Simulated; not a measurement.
# TiO2 (Rutile, P4_2/mnm): ε∞ across the axis, mean against volume, fitted and tested on a withheld row

System: TiO2 (Rutile, P4_2/mnm), 4 O and 2 Ti in the cell. From the study “TiO2 (Rutile, P4_2/mnm): zone-centre modes under pressure”.

Method: DFT LDA, scalar-relativistic, plane waves, PAW; PAW set soft_1. Settings shared by all rows: cutoff 420 eV. The PAW files were made for PBE; the program adapts parts of them to the functional of the run, but their partial waves stay those of PBE, an approximation that was not tested in this session. Only the zone centre was solved, so an instability at another wavevector cannot show here.

Each row is one cell with its response, relaxed at fixed volume as far as symmetry leaves anything free; energies are extrapolated to zero smearing, and E0 is that at rest; the axis is the Cartesian z axis of the cell; imaginary frequencies occur in the series; shape and atoms are relaxed in each cell where symmetry leaves them free.

Results; the value marked ? is withheld:

```csv
volume (Å³/atom),"ε∞ across the axis, mean"
9.0557,7.5618
9.2569,7.5530
9.4581,7.5416
9.6594,?
9.8606,7.5057
9.9612,7.4928
10.062,7.4770
10.263,7.4380
10.464,7.3863
10.666,7.3198
```

**Question.** Fit the rows given and predict the ε∞ across the axis, mean at volume = 9.6594 Å³/atom.

**Law.** No simple law fixes how ε∞ follows the volume; over a few percent its logarithm is smooth, so a cubic in u = ln(V/9.9612) is fitted. In symbols, ln ε∞ = c0 + c1 u + c2 u² + c3 u³.

**Fit.** Least squares on 9 rows gives c0 = 2.01395, c1 = -0.19255, c2 = -1.68415 and c3 = -7.0944.

```csv
volume (Å³/atom),ln ε∞,computed,fit,computed − fit
9.0557,2.0231,7.5618,7.56207,-0.00027
9.2569,2.0219,7.5530,7.55199,0.00101
9.4581,2.0204,7.5416,7.54129,0.00031
9.8606,2.0157,7.5057,7.50627,-0.00057
9.9612,2.0139,7.4928,7.49286,-0.00006
10.062,2.0118,7.4770,7.47701,-0.00001
10.263,2.0066,7.4380,7.43734,0.00066
10.464,1.9996,7.3863,7.38564,0.00066
10.666,1.9906,7.3198,7.32028,-0.00048
```

At u = 0 the slope d ln ε∞ / d ln V is -0.193, so ε∞ falls as the cell expands.

**Prediction.** At volume = 9.6594 Å³/atom, the fit gives ln ε∞ = 2.0185, so the law predicts 7.52692. The computed value is 7.5267, 0.00022 below the prediction (under 0.1 % of it). The row lies between fitted rows, so this is an interpolation.

Wall times in the study that this comes from, which may hold more runs than are used here (LDA, TiO2, 6 atoms, cutoff 420 eV), all on 8 threads of Arm Neoverse N1, shared host:

| run | k-mesh | runs | wall time |
| --- | --- | --- | --- |
| cell relaxation | 6×6×10 | 1 | 13 s |
| cell relaxation | 8×8×12 | 10 | 5.9 to 24 s each |
| DFPT phonons and Raman tensors | 8×8×12 | 1 | 8.2 min |
| DFPT phonons | 8×8×12 | 9 | 2.4 to 2.7 min each |

[Logs are printed without paths, hosts, clocks, repeated set-up lines and the standing remarks that a program may print on its own settings, such as how far it seeks lower states.]

[Hosts, paths, dates, database ids (printed as entryN), source tags and the programs' standing remarks are cut or masked in the printed files.]
